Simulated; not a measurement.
**Screening in Cu2O (Cuprite)**

Aim: the electronic dielectric constant of Cu2O (Cuprite) by perturbation theory, a sum over states and the RPA step of G0W0.

Main program and level: unnamed code; linear response on LDA, plane waves, PAW.

Report form: the programs' logs are mostly left out.

The database entry behind the starting cell differs from later determinations by our own check (0.1 to 0.3 % short, probably kX units), so it need not match the best structure at ambient conditions.

In doubt: one-shot GW on d or f shells is unsure (step 4), so the values of those runs are not to be relied on.

### 1. The starting structure

The structure is cubic, space group Pn-3m (No. 224). The conventional cell has a = 4.260 Å, b = 4.260 Å, c = 4.260 Å, α = 90.00°, β = 90.00°, γ = 90.00°. Cu has 2 O at 1.84 Å nearest. Nearest to O lie 4 Cu at 1.84 Å. Farther neighbours and most contacts between anions are not listed.

The cell and positions come from the Crystallography Open Database and are kept as given unless a step says otherwise. The default PAW set here is soft_2. Its files were made with PBE.

### 2. Response to a homogeneous field

The response to a uniform field gives ε∞, a yardstick for the screening that GW builds on its mesh.

This step: dielectric response by perturbation theory, LDA, plane waves, PAW.

Input file input.yaml:

```yaml
crystal:
  lattice:
    - [4.26, 0.0, 0.0]
    - [0.0, 4.26, 0.0]
    - [0.0, 0.0, 4.26]
  atoms:
    - { symbol: Cu, position: [0.25, 0.25, 0.25] }
    - { symbol: Cu, position: [0.25, 0.75, 0.75] }
    - { symbol: Cu, position: [0.75, 0.75, 0.25] }
    - { symbol: Cu, position: [0.75, 0.25, 0.75] }
    - { symbol: O, position: [0.0, 0.0, 0.0] }
    - { symbol: O, position: [0.5, 0.5, 0.5] }
kpoints:
  mp_grid: { grid: [6, 6, 6] }
hamiltonian:
  xc: lda
scf:
  occupations: { method: fixed }
dielectric: {}
```

Run with:

```sh
dft run input.yaml --threads 3 --pin off --max-ram 92160MiB --backend cuda --events-out ev --progress --plain --runs-dir out --devices 1 --max-vram 13GiB  # rebuilt from the run's record
```

Run time: 32 s. Hardware: 1 × NVIDIA H100 80GB HBM3 (shared by 6 runs) with 3 threads of AMD EPYC 7R13 (Zen 3), shared host; peak memory 1.6 GiB.

This step gave:

| Item | Value |
| --- | --- |
| stated error of ε∞ | 0.029 |

One over ε∞ averages 0.11, well under the quarter of exact exchange in PBE0, which by this rule of thumb may open the gap too far.

High-frequency dielectric tensor:

```
9.12 0.00 0.00
0.00 9.12 0.00
0.00 0.00 9.12
```

Born effective charge (e), principal values of the symmetric part by kind of site:

```csv
atom,atoms with these values,low,middle,high,mean
Cu1,4,0.42,0.42,1.61,0.82
O5,2,-1.63,-1.63,-1.63,-1.63
```

In full for O5:

```
-1.63  0.00  0.00
 0.00 -1.63  0.00
 0.00  0.00 -1.63
```

### 3. Independent-particle spectrum

The independent-particle spectrum shows where the oscillator strength lies, before excitons and local fields.

This step: independent-particle optics on LDA, plane waves, PAW.

Changes to input.yaml since step 2:

```diff
@@ -18,2 +18,4 @@
   occupations: { method: fixed }
-dielectric: {}
+  n_extra_bands: 52
+output:
+  optics: { e_range: [0, 25], de: 0.1, sigma: 0.2 }
```

It took 26 s on 1 × NVIDIA H100 80GB HBM3 (shared by 6 runs) with 3 threads; peak memory 1.6 GiB; 43 s of CPU time.

This step gave:

```
ε∞ without local fields (xx, yy, zz)                                   : 9.603, 9.603, 9.603
electrons in the f-sum (xx, yy, zz)                                    : 29.10, 29.10, 29.10
bands in the explicit sum (the static value is completed to all bands) : 96
```

The sum gives ε∞ = 9.60 without local fields.

Independent particles, no local fields, Gaussian width 0.2 eV. The ε₂, xx=yy=zz by photon energy; read off at these points:

```csv
photon energy (eV),"ε₂, xx=yy=zz"
0,0
1,0.114
2,3.62
3,14.9
4,12.5
5,4.15
6,3.19
7,2.67
8,3.63
9,2.19
10,2.05
11,1.98
12,1.64
13,1.42
14,1.22
15,1.15
16,1.03
17,0.979
18,1.15
19,0.896
20,0.704
21,0.670
22,0.527
23,0.607
24,0.559
25,0.536
```

Independent particles, no local fields, Gaussian width 0.2 eV. Table of loss function, xx=yy=zz by photon energy; read off at these points:

photon energy (eV), loss function, xx=yy=zz and a bar:
```
     0.50       0.00 
     1.00       0.00 
     1.50       0.02 #
     2.00       0.02 #
     2.50       0.03 #
     3.00       0.05 #
     3.50       0.08 ##
     4.00       0.08 ##
     4.50       0.13 ####
     5.00       0.22 ######
     5.50       0.22 ######
     6.00       0.31 #########
     6.50       0.36 ##########
     6.60       0.36 ##########
     7.00       0.33 #########
     7.50       0.25 #######
     8.00       0.28 ########
     8.50       0.40 ###########
     9.00       0.45 #############
     9.50       0.44 ############
    10.00       0.48 #############
    10.50       0.44 ############
    11.00       0.50 ##############
    11.50       0.56 ###############
    12.00       0.59 ################
    12.50       0.61 #################
    13.00       0.69 ###################
    13.30       0.80 ######################
    13.50       0.76 #####################
    14.00       0.73 ####################
    14.50       0.74 ####################
    15.00       0.73 ####################
    15.50       0.78 #####################
    15.70       0.81 ######################
    16.00       0.77 #####################
    16.50       0.76 #####################
    17.00       0.74 ####################
    17.50       0.67 ##################
    18.00       0.74 ####################
    18.50       0.84 #######################
    19.00       0.98 ###########################
    19.50       1.03 #############################
    19.90       1.08 ##############################
    20.00       1.08 ##############################
    20.50       0.99 ###########################
    21.00       0.99 ###########################
    21.50       1.00 ############################
    22.00       0.90 #########################
    22.50       0.79 ######################
    23.00       0.81 ######################
    23.50       0.81 ######################
    24.00       0.78 ######################
    24.50       0.77 #####################
    25.00       0.73 ####################
```

Independent particles, no local fields, Gaussian width 0.2 eV. ε₁, xx=yy=zz against photon energy:

photon energy (eV), ε₁, xx=yy=zz and a bar from the least value:
```
      0.0        9.5 ######################
      0.5        9.7 ######################
      1.0       11.0 ########################
      1.5       11.9 ##########################
      2.0       11.7 ##########################
      2.5       14.1 ##############################
      3.0        9.3 #####################
      3.5        4.5 #############
      4.0       -0.4 ####
      4.5       -2.6 
      5.0       -1.2 ###
      5.5        0.1 #####
      6.0       -0.3 ####
      6.5        0.4 #####
      7.0        1.0 ######
      7.5        1.2 #######
      8.0        0.0 #####
      8.5       -0.1 ####
      9.0        0.1 #####
      9.5        0.5 ######
     10.0        0.3 #####
     10.5        0.6 ######
     11.0        0.3 #####
     11.5        0.2 #####
     12.0        0.3 #####
     12.5        0.2 #####
     13.0        0.2 #####
     13.5        0.4 #####
     14.0        0.4 #####
     14.5        0.5 #####
     15.0        0.5 ######
     15.5        0.4 #####
     16.0        0.5 ######
     16.5        0.5 ######
     17.0        0.6 ######
     17.5        0.7 ######
     18.0        0.5 #####
     18.5        0.4 #####
     19.0        0.3 #####
     19.5        0.4 #####
     20.0        0.4 #####
     20.5        0.5 #####
     21.0        0.5 #####
     21.5        0.5 #####
     22.0        0.6 ######
     22.5        0.6 ######
     23.0        0.6 ######
     23.5        0.6 ######
     24.0        0.6 ######
     24.5        0.6 ######
     25.0        0.7 ######
```

### 4. RPA screening from the G0W0 run

Now the one-shot GW correction: screening in the RPA, then the self-energy of the levels asked for.

This step: G0W0 on LDA, plane waves, PAW.

input.yaml, the sections that differ from step 3:

```yaml
kpoints:
  mp_grid: { grid: [4, 4, 4] }
scf:
  occupations: { method: fixed }
gw:
  n_empty_bands: 612
  ecut_chi: 230.0
  qp_bands: [v2, c2]
  qp_kpoints: band_edges
  screening: { model: contour_deformation }
# crystal, hamiltonian: as in step 3
# output: removed
```

The job ended after 40 s (1 × NVIDIA H100 80GB HBM3 (shared by 6 runs) with 3 threads; peak memory 2 GiB; 63 s of CPU time).

Numbers from this step:

* bands summed: 656
* RPA ε∞ on this mesh (eigenvalues): 11.33, 11.33, 11.33
* plane waves in the screening matrix: 619
* G0W0 gap on the mesh: 1.383 eV
* k of the valence top: 0, 0, 0
* k of the conduction bottom: 0, 0, 0
* starting gap on the mesh: 0.5375 eV
* least direct G0W0 gap on the computed points: 1.383 eV

The gap on the mesh goes from 0.54 eV to 1.38 eV, a correction of +0.85 eV. Between the two edge states, bare exchange in place of the xc potential would open the gap by 8.70 eV, and correlation takes back 7.86 eV.

Mean over the mesh in bins of 0.25 1/Å. Table of static inverse dielectric function, diagonal by length of q+G:

```csv
length of q+G (Å⁻¹),"static inverse dielectric function, diagonal"
0.37,0.148
0.52,0.174
0.77,0.229
1.02,0.295
1.24,0.354
1.50,0.427
1.74,0.492
1.98,0.556
2.26,0.626
2.51,0.682
2.73,0.728
2.98,0.771
3.25,0.808
3.48,0.836
3.76,0.862
4.02,0.883
4.25,0.898
4.50,0.912
4.76,0.924
5.00,0.933
5.25,0.941
5.50,0.948
5.74,0.954
6.00,0.960
6.25,0.965
6.50,0.969
6.75,0.973
7.01,0.976
7.25,0.979
7.50,0.981
7.70,0.983
```

### 5. The values together

Times are wall times on 1 × NVIDIA H100 80GB HBM3 (shared by 6 runs) with 3 threads of AMD EPYC 7R13 (Zen 3), shared host, good to a factor of about two.

```csv
method,mesh,"ε∞, low",middle,high,mean,time
perturbation theory (local fields and xc kernel),6×6×6 (response on 1000 points),9.12,9.12,9.12,9.12,32 s
sum over states (no local fields),6×6×6,9.60,9.60,9.60,9.60,26 s
"RPA with local fields, on the GW mesh",4×4×4,11.33,11.33,11.33,11.33,40 s
```

### 6. Summary of results

```json
{"perturbation theory (local fields and xc kernel)": "9.12, 9.12, 9.12", "sum over states (no local fields)": "9.60, 9.60, 9.60", "RPA with local fields, on the GW mesh": "11.33, 11.33, 11.33"}
```

In words: Mean Born effective charge: Cu1 0.82, O5 -1.63 e. Distinct peaks of the ε₂, xx=yy=zz stand at 3.0 and 3.9 eV; the one at 3 eV is strongest. Distinct peaks of the loss function, xx=yy=zz stand at 15.7 and 19.9 eV; the one at 19.9 eV is strongest. The sum without local fields gives 9.60 in the mean against 9.12 by perturbation theory; local fields lower ε∞ and the xc kernel gives part of it back, though the sum also carries the error of its own mesh. The RPA values on the 4×4×4 mesh average 1.24 times those of perturbation theory (means 11.33 and 9.12). Without the xc kernel RPA should lie a little lower; it lies higher here. Perturbation theory sums its response on a denser mesh of its own, so the coarser sum of the GW run is the likely cause. LDA usually puts the gap too low, which tends to raise ε∞. Ions are clamped, so the lattice part of the static constant is not in these numbers.

[Paths, hosts, dates, memory and timing lines, banners, echoed tables and standing remarks are left out of the program output.]

[Logs are printed without paths, hosts, clocks, repeated set-up lines and the standing remarks that a program may print on its own settings, such as how far it seeks lower states.]

[Runs of the session that timed out or met a known fault of the program may be left out.]

[Cells called generated may have been cut or substituted from an entry of the Crystallography Open Database or the Materials Project.]

[Hosts, paths, dates, database ids (printed as entryN), source tags and the programs' standing remarks are cut or masked in the printed files.]
